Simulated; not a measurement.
## Meshes and cutoff for the phonons of BP (F-43m)

How do the frequencies of BP (F-43m) move with q mesh, k mesh and cutoff?

Program: an electronic-structure code. Level of theory: DFT LDA, scalar-relativistic, plane waves, PAW; PAW set soft_1. Results are calculated unless marked as measured.

### 1. Set-up

It takes space group F-43m (No. 216, cubic). Conventional cell: a = 4.491 Å, b = 4.491 Å, c = 4.491 Å, α = 90.00°, β = 90.00°, γ = 90.00°. B has 4 P at 1.94 Å nearest. P has 4 B at 1.94 Å nearest. Farther neighbours are not listed.

### 2. Tight relaxation

Phonons need a cell at rest on their own settings, so the relaxation is repeated with tight tolerances on forces and stress, using the mesh and the filling of the phonon run that follows.

Contents of input.yaml:

```yaml
crystal:
  lattice:
    - [0.0, 2.2454114644, 2.2454114644]
    - [2.2454114644, 0.0, 2.2454114644]
    - [2.2454114644, 2.2454114644, 0.0]
  atoms:
    - { symbol: B, position: [0.0, 0.0, 0.0] }
    - { symbol: P, position: [0.25, 0.25, 0.25] }
kpoints:
  mp_grid: { grid: [12, 12, 12] }
hamiltonian:
  xc: lda
  pseudopotentials: { kind: paw, paw: { folder: soft_1 }, xc_functional: pbe }
scf:
  occupations: { method: fixed }
output:
  forces: true
  stress: true
  eigenvalues: true
  write_density: true
  write_potential: true
  elf: true
  volumetric_format: npy
relax:
  adjacent_minimum: "off"
  f_tol: 0.001
  max_steps: 60
  cell: { stress_tol: 0.01 }
```

Started as:

```
> dft run input.yaml --threads 4 --pin off --max-ram 10240MiB --backend cpu --events-out ev --progress --plain --runs-dir out
```

Numbers of over 12 decimals in the logs are rounded to 6 here.

Log:

```text
Engine: dft, x86_64-unknown-linux-gnu
Pseudopotentials: kind: paw
Pseudopotential: B, paw, valence charge 3, recommended cutoff 420 eV (normal), soft_1/B.paw
Pseudopotential: P, paw, valence charge 5, recommended cutoff 420 eV (normal), soft_1/P.paw
Functional definition: SPW92
  exchange = slater_x
  correlation = pw_c
Crystal: 2 atoms, lattice volume = 22.642 Å³
Basis set: ecut = 420 eV, 459 PW (Γ)
[...]
--- Relaxed structure (3 steps of the walk, 3 accepted, 1 SCFs on fresh bases) ---
  F+E_penalty+E_count = -876.63742374 eV   max|allowed force component| = 1.110e-16 eV/Å   (the final SCF, on the basis selected at the relaxed cell)
  cell:  # Å, volume = 22.6385 Å³
    - [0, 2.245291, 2.245291]
    - [2.245291, 0, 2.245291]
    - [2.245291, 2.245291, 0]
  atoms:
    - { symbol: B, position: [0, 0, 0] }
    - { symbol: P, position: [0.250000, 0.250000, 0.250000] }
[key lines of the parts left out:]
SCF converged after 5 iterations
Free energy (F): -876.637424 eV
Fermi energy:    9.465796 eV
P = ⅓ Tr σ = 0.0001 GPa (0.001 kbar)
```

It took 1.6 s on 4 threads of Intel Xeon Platinum 8488C (Sapphire Rapids), shared host; peak memory 0.43 GiB; 5.7 s of CPU time.

Little changed from the start: no atom moved by 0.005 Å and no cell edge by 0.1 %.

Numbers from this step:

```
pressure           : 6.55e-5 GPa
gap on the k-mesh  : 1.144 eV
volume per atom    : 11.32 Å³
direct gap on mesh : 3.426 eV
```

ELF in the ac plane of a cell with a along [110], b along [-110] and c along [001] of the cube at fractional y = 0.000, with atoms of B and P within 0.2 Å of it. It is the smooth field of the valence electrons, not physical close to the nuclei.

Ten even steps from '0' (0.02) to '9' (0.93), each cell a mean:
```
169878983169878983
589846997589846997
588401786588401786
256201563256201563
024555531024555531
002566410002566410
000122100000122100
100000001100000001
321000013321000013
642000135642000135
344211344344211344
036645651036645651
```
Columns run along a (6.4 Å), rows up along c (4.5 Å), edges of the conventional cell, whose origin can differ from the input's. Atoms in or near the plane, at fractional coordinates: B at (0.50, 0.00), B at (0.00, 0.00), P at (0.75, 0.75), P at (0.25, 0.75).

Valence density in the ac plane of a cell with a along [110], b along [-110] and c along [001] of the cube at fractional y = 0.000, with atoms of B and P within 0.2 Å of it. It is the smooth field of the valence electrons, not physical close to the nuclei.

Ten even steps from '_' (0.05 e/Å³) to '@' (0.92 e/Å³), each cell a mean:
```
**%%%%##****##%%%%**%%%%##****##%%%%
**%%@@@@**##@@%%##**%%@@@@**##@@%%##
--++%%**..--%%**==--++%%**..--%%**==
..::++++::--++--....::++++::--++--..
__..--++****==::____..--++****==::__
____..--==--::________..--==--::____
______......____________......______
____________________________________
....__________........__________....
==--..________::====--..________::==
##++::..____..==**##++::..____..==**
++##++--::::==****++##++--::::==****
```
Columns run along a (6.4 Å), rows up along c (4.5 Å), edges of the conventional cell, whose origin can differ from the input's. Atoms in or near the plane, at fractional coordinates: B at (0.50, 0.00), B at (0.00, 0.00), P at (0.75, 0.75), P at (0.25, 0.75).

Electrostatic potential energy in the ac plane of a cell with a along [110], b along [-110] and c along [001] of the cube at fractional y = 0.000, with atoms of B and P within 0.2 Å of it. With pseudopotentials it is smooth inside the atoms' cores, unlike the true potential.

Ten even steps from '0' (-40 eV) to '9' (13 eV), each cell a mean:
```
137766762137766762
576201576576201576
985000279985000279
985000389985000389
998423689998423689
999888999999888999
999999999999999999
999999999999999999
999999999999999999
889999998889999998
368999974368999974
137999851137999851
```
Columns run along a (6.4 Å; values clipped at the 3rd and 97th percentile), rows up along c (4.5 Å), edges of the conventional cell, whose origin can differ from the input's. Atoms in or near the plane, at fractional coordinates: B at (0.50, 0.00), B at (0.00, 0.00), P at (0.75, 0.75), P at (0.25, 0.75).

The forces vanish by symmetry and the pressure is 0.000 GPa, within the tolerances set. The cell now holds 11.32 Å³/atom.

### 3. Response at finite wavevector

Stability and thermal properties need the whole zone. Linear response on a 4×4×4 q mesh gives force constants as far as a supercell of that size would, and the tensors from the zone-centre run are typed in so that the long-range dipole term is interpolated apart.

Contents of input.yaml:

```yaml
crystal:
  lattice:
    - [0.0, 2.2452912154, 2.2452912154]
    - [2.2452912154, 0.0, 2.2452912154]
    - [2.2452912154, 2.2452912154, 0.0]
  atoms:
    - { symbol: B, position: [0.0, 0.0, 0.0] }
    - { symbol: P, position: [0.25, 0.25, 0.25] }
kpoints:
  mp_grid: { grid: [12, 12, 12] }
hamiltonian:
  xc: lda
  pseudopotentials: { kind: paw, paw: { folder: soft_1 }, xc_functional: pbe }
scf:
  occupations: { method: fixed }
output:
  eigenvalues: true
phonons:
  method: dfpt
  qmesh: [4, 4, 4]
  temperatures: { t_max: 1000, t_step: 50 }
  qpath:
    path:
      - [[0.0, 0.0, 0.0], [-0.5, -0.5, 0.0], [-0.375, -0.375, 0.25]]
      - [[-0.375, 0.0, 0.375], [0.0, 0.0, 0.0], [0.0, 0.0, 0.5], [-0.5, -0.25, 0.25], [-0.5, -0.5, 0.0]]
    npoints: 10
  non_analytic_term:
    high_frequency_dielectric_tensor: [[9.1841, 0.0, 0.0], [0.0, 9.1841, 0.0], [0.0, 0.0, 9.1841]]
    born_effective_charges:
      - { species: B, tensor: [[-0.6403, 0.0, 0.0], [0.0, -0.6403, 0.0], [0.0, 0.0, -0.6403]] }
      - { species: P, tensor: [[0.6403, 0.0, 0.0], [0.0, 0.6403, 0.0], [0.0, 0.0, 0.6403]] }
    source: "zone-centre run at this cell"
```

Log:

```text
Warning: phonons: the dynamical matrix that this run interpolates holds no multipole term above the dipole-dipole one, and a site of this crystal is no centre of inversion, so its interpolated transverse optical and acoustic branches and sound speeds can stay off near Gamma, and the density of states and the thermodynamics with them. What a run solves at a wave vector of phonons.qpoints, Gamma apart, where the deck admits one, is free of this, and under fd what a larger phonons.supercell samples
[...]
Crystal: 2 atoms, lattice volume = 22.639 Å³
Basis set: ecut = 420 eV, 459 PW (Γ), exchange–correlation on 48×48×48 points (8 copies of the dense FFT grid, shifted against one another)
Bands: 8, of which v1, the nominal top of the filled ones, is band 4 counted from 1 (3 counted from 0)
Symmetry: 24 space group operations
k-points: 72 of 1728 (time reversal used)
[...]
SCF iter   1: F=—  HF=-877.483912 eV  |F-HF|=—  |Δ(HF+E_count)|=         —  Δρ=9.63e-2  dr2=2.35e0  ethr=3.10e-3  ⟨swp⟩=5.1  Hψ=4210  notcnv=0  defer=132
[...]
SCF iter   8: F=-876.637424 eV  HF=-876.637424 eV  |F-HF|=4.55e-13  |Δ(HF+E_count)|=  3.54e-11  Δρ=1.59e-8  dr2=6.43e-14  ethr=1.00e-12  ⟨swp⟩=9.3  Hψ=4115  notcnv=0
SCF 1 converged in 8 iterations: F = -876.637424 eV  dr2 = 6.43e-14
[...]
NSCF: frozen V_eff on 72 k-points
[...]
DFPT response loops at q = (0, 0, 0) (fractional): preconditioner auto → none (the input reference at scf.mixing.eps_inf says where Resta's filter doesn't serve); β = 0.50; Broyden in place of MSR1
[...]
SCF converged after 8 iterations
Free energy (F): -876.637424 eV
[...]
Internal energy: -876.637424 eV  (E = F + TS)
E sigma→0 (E₀):  -876.637424 eV
Fermi energy:    9.465796 eV
[...]
--- Band table (eV; the first three rows and the last of 72) ---
[...]
--- Phonons (Γ-DFPT): 2 representative perturbations + reference (Σ response iterations 5) ---
  ASR residual: 9.458e-6 → 0.000e0 eV/Å²; symmetrization residual: 1.098e-7 eV/Å²
  ASR residual per site (eV/Å²): 9.46e-6 5.36e-6
  Γ frequencies (cm⁻¹): 0.00 0.00 0.00 820.90 820.90 820.90
--- Phonons (arbitrary-q DFPT): 8 irreducible q on the 4×4×4 mesh ---
  q = [0.0000, 0.0000, 0.0000] (star 1, of the zone-centre solve; hermiticity 1.11e-8, symmetrization 2.50e-15): -0.00 0.00 0.00 820.90 820.90 820.90
  q = [0.0000, 0.0000, 0.2500] (star 8, 2 solved perturbations on 936 of 1728 k-point pairs; hermiticity 7.96e-9, symmetrization 3.09e-15): 178.43 178.43 352.02 794.68 794.68 810.00
[...]
q = [0.0000, 0.2500, 0.2500] (star 6, 4 solved perturbations in 1608 linear systems a pass and spin channel, the states on 510 of 1728 k-point pairs; hermiticity 1.18e-8, symmetrization 8.84e-15): 240.36 240.36 368.08 765.47 765.47 823.25
[...]
sum rule: each row above includes the acoustic sum rule's correction from the zone centre's row sums; it moved no ω² by more than (0.49 cm⁻¹)²
  mesh force constants: q→R imaginary residual 1.36e-18; ASR residual 9.458e-6 → 0.000e0 eV/Å²; symmetrization residual 1.066e-14 eV/Å²
  interpolated dispersion: 63 rows × 6 modes
  density of states and harmonic sums: on the 24×24×24 q-mesh, interpolated from the force constants of a 4×4×4 supercell (with the dipole–dipole term of supplied tensors)
  largest difference from the sums on the solved wave vectors: F 7.50e-3 eV, S 1.15e-5 and C_V 4.02e-6 eV/K
  zero-point energy: 0.205590 eV/cell   skipped modes (ω ≤ 0): 3   left out of the sums: 3.62e-5 of the cell's modes: C_V's classical limit lies that fraction below 3 k_B per atom; for a crystal, a wire or a layer, F and S can be off by more, and a phonons.interpolated_qmesh denser along its periods is the remedy for the sampling
```

Elapsed: 34 s, on 4 threads; peak memory 1.1 GiB.

Reading the cycles: dr2 is the Hartree energy of the density residual (eV), the measure of convergence; HF is the Harris–Foulkes estimate of the energy, which meets the free energy F at convergence.

Numbers from this step:

```
sum-rule residual before enforcement                       : 9.46e-6 eV/Å²
lowest frequency on the path                               : 0 cm⁻¹
point group                                                : -43m
highest frequency on the path or at a solved wavevector    : 828.8 cm⁻¹
mean frequency                                             : 552.7 cm⁻¹
Debye temperature (second moment)                          : 1109 K
logarithmic mean frequency                                 : 497.6 cm⁻¹
highest optical mode at the zone centre (no LO-TO term)    : 820.9 cm⁻¹
lowest optical zone-centre mode                            : 820.9 cm⁻¹
lowest mode on the q mesh (acoustic modes at Γ apart)      : 178.4 cm⁻¹
zero-point energy per atom                                 : 102.8 meV
heat capacity at 300 K                                     : 14.47 J/(mol atoms K)
vibrational entropy at 300 K                               : 9.887 J/(mol atoms K)
edges of the widest gap between branches, on path and mesh : 536.6, 684.2 cm⁻¹
```

Frequencies (cm⁻¹) solved at each irreducible wavevector; negative means imaginary. Frequencies by wavevector, by row:

```
q in reciprocal lattice units  star  mode 1  mode 2  mode 3  mode 4  mode 5  mode 6
                        0 0 0     1       0       0       0   820.9   820.9   820.9
                     0 0 0.25     8   178.4   178.4     352   794.7   794.7     810
                     0 0 -0.5     4     223     223   517.8     775   782.5   782.5
                  0 0.25 0.25     6   240.4   240.4   368.1   765.5   765.5   823.2
                  0 0.25 -0.5    24   283.8   366.9   465.1   718.3   746.6   804.9
                 0 0.25 -0.25    12   262.2   357.2   418.7   730.1   758.2   806.8
                  0 -0.5 -0.5     3   311.8   311.8   536.6   729.3   729.3     804
              0.25 -0.5 -0.25     6   369.6   416.2   444.5   684.2   729.3   801.1
```

Interpolated from a 4×4×4 q mesh, with the LO-TO term (at Γ the limit along the path; where Γ stands inside the path, tables give the limit on arrival). Phonon branches along the path, in cm⁻¹:

```
    point  branch 1  branch 2  branch 3  branch 4  branch 5  branch 6
        Γ         0         0         0       821       821       828
  halfway       240       240       368       766       766       823
        X       312       312       537       729       729       804
  halfway       312       344       521       717       730       804
        U       309       404       480       692       733       808
jump to K       309       404       480       692       733       808
  halfway       215       284       364       772       779       806
        Γ         0         0         0       821       821       828
  halfway       178       178       352       795       795       810
        L       223       223       518       775       782       782
  halfway       288       347       480       711       754       804
        W       370       416       444       684       729       801
  halfway       340       349       506       708       729       803
        X       312       312       537       729       729       804
```

The phonon branches as a text plot (rows in cm⁻¹):

```
    812 |*************************************     **************
    777 |    ***               ***           *********
    742 |       ****************                   ** ***********
    708 |              **** ***                      ****   ***
    673 |                  *                             ***
    639 |
    604 |
    570 |
    535 |           ****                                       **
    501 |         **    **                     *******       **
    466 |        *        **                  *       ***  **
    432 |       *          ****                          **
    397 |                ** *  *             *          *  *
    363 |      *        *    ** *           *         ** *****
    328 |            ****      * *                   *  *     ***
    294 |    **  ****    ****   *          *        * **
    259 |       *            ***  **               ***
    224 |   *  *                **        *   ******
    190 |    **                  ****       **
    155 |  **                     **     * *
    121 |  *                        *     *
     86 | *                         **  **
     52 | *                          *  *
     17 |*                            **
         Γ           X  U|K            Γ         L        W     X
```

Symmetry leaves 8 wavevectors to solve. The lowest mode among them, the acoustic zeros apart, lies at q = (0, 0, 0.25) and is real, 178 cm⁻¹.

### 4. Another q mesh, q mesh 2×2×2

The q mesh is changed to 2×2×2, to see how far the force constants must reach.

input.yaml: that of step 3 with these lines changed.

```diff
@@ -19,3 +19,3 @@
   method: dfpt
-  qmesh: [4, 4, 4]
+  qmesh: [2, 2, 2]
   temperatures: { t_max: 1000, t_step: 50 }
```

Log:

```text
[...]
Crystal: 2 atoms, lattice volume = 22.639 Å³
Basis set: ecut = 420 eV, 459 PW (Γ), exchange–correlation on 48×48×48 points (8 copies of the dense FFT grid, shifted against one another)
Bands: 8, of which v1, the nominal top of the filled ones, is band 4 counted from 1 (3 counted from 0)
Symmetry: 24 space group operations
k-points: 72 of 1728 (time reversal used)
[...]
SCF iter   1: F=—  HF=-877.483912 eV  |F-HF|=—  |Δ(HF+E_count)|=         —  Δρ=9.63e-2  dr2=2.35e0  ethr=3.10e-3  ⟨swp⟩=5.1  Hψ=4210  notcnv=0  defer=132
[...]
SCF iter   8: F=-876.637424 eV  HF=-876.637424 eV  |F-HF|=4.55e-13  |Δ(HF+E_count)|=  3.54e-11  Δρ=1.59e-8  dr2=6.43e-14  ethr=1.00e-12  ⟨swp⟩=9.3  Hψ=4115  notcnv=0
SCF 1 converged in 8 iterations: F = -876.637424 eV  dr2 = 6.43e-14
[...]
SCF converged after 8 iterations
Free energy (F): -876.637424 eV
[...]
Internal energy: -876.637424 eV  (E = F + TS)
E sigma→0 (E₀):  -876.637424 eV
Fermi energy:    9.465796 eV
[...]
--- Band table (eV; the first three rows and the last of 72) ---
[...]
ASR residual: 9.458e-6 → 0.000e0 eV/Å²; symmetrization residual: 1.098e-7 eV/Å²
  ASR residual per site (eV/Å²): 9.46e-6 5.36e-6
  Γ frequencies (cm⁻¹): 0.00 0.00 0.00 820.90 820.90 820.90
--- Phonons (arbitrary-q DFPT): 3 irreducible q on the 2×2×2 mesh ---
[...]
interpolated dispersion: 63 rows × 6 modes
[...]
```

The job ended after 6 s (4 threads; peak memory 0.63 GiB; 22 s of CPU time).

Numbers from this step:

| Quantity | Value |
| --- | --- |
| highest frequency on the path or at a solved wavevector | 830.3 cm⁻¹ |
| mean frequency | 552.1 cm⁻¹ |
| lowest mode on the q mesh (acoustic modes at Γ apart) | 223.0 cm⁻¹ |
| edges of the widest gap between branches, on path and mesh | 536.6, 729.3 cm⁻¹ |

Frequencies (cm⁻¹) solved at each irreducible wavevector; negative means imaginary. Frequencies by wavevector, by row:

```
q in reciprocal lattice units  star  mode 1  mode 2  mode 3  mode 4  mode 5  mode 6
                        0 0 0     1       0       0       0   820.9   820.9   820.9
                     0 0 -0.5     4     223     223   517.8     775   782.5   782.5
                  0 -0.5 -0.5     3   311.8   311.8   536.6   729.3   729.3     804
```

Interpolated from a 2×2×2 q mesh, rough between the solved points, with the LO-TO term (at Γ the limit along the path; where Γ stands inside the path, tables give the limit on arrival). Phonon branches along the path, in cm⁻¹:

```
    point  branch 1  branch 2  branch 3  branch 4  branch 5  branch 6
        Γ         0         0         0       821       821       828
  halfway       203       203       358       784       784       828
        X       312       312       537       729       729       804
  halfway       306       342       525       730       734       799
        U       289       397       496       730       745       792
jump to K       289       397       496       730       745       792
  halfway       175       250       369       791       797       806
        Γ         0         0         0       821       821       828
  halfway       152       152       337       803       803       815
        L       223       223       518       775       782       782
  halfway       263       340       498       748       768       786
        W       344       385       484       735       743       783
  halfway       328       344       515       732       735       795
        X       312       312       537       729       729       804
```

The phonon branches as a text plot (rows in cm⁻¹):

```
    813 |****************       ***************               ***
    778 |      **        ********             ****************
    744 |        ************                        ************
    709 |
    675 |
    640 |
    605 |
    571 |
    536 |           ****                                      ***
    502 |         **    ***                     *********  ***
    467 |        *         **                  *         **
    432 |       *            **               *
    398 |                ****  *             *          ****
    363 |      *        *    ** *                      *    **
    329 |            ***         *          *         *  ********
    294 |    **   *** *****    *                    ** **
    259 |        *         **   * **       *       * **
    225 |   *   *            **           *    ******
    190 |      *               ***           **
    156 |  * **                  ****    *  *
    121 |   *                     **       *
     86 | **                        **  * *
     52 | *                          *   *
     17 |*                            ***
         Γ           X  U|K            Γ         L        W     X
```

The mean frequency is 552.1 cm⁻¹, -0.6 cm⁻¹ against the base run.

The highest branch reaches 830 cm⁻¹ on this path, between Γ and X. No branch goes imaginary on this path.

[end of part 1 of 4]

[Logs are printed without paths, hosts, clocks, repeated set-up lines and the standing remarks that a program may print on its own settings, such as how far it seeks lower states.]

[Hosts, paths, dates, database ids (printed as entryN), source tags and the programs' standing remarks are cut or masked in the printed files.]
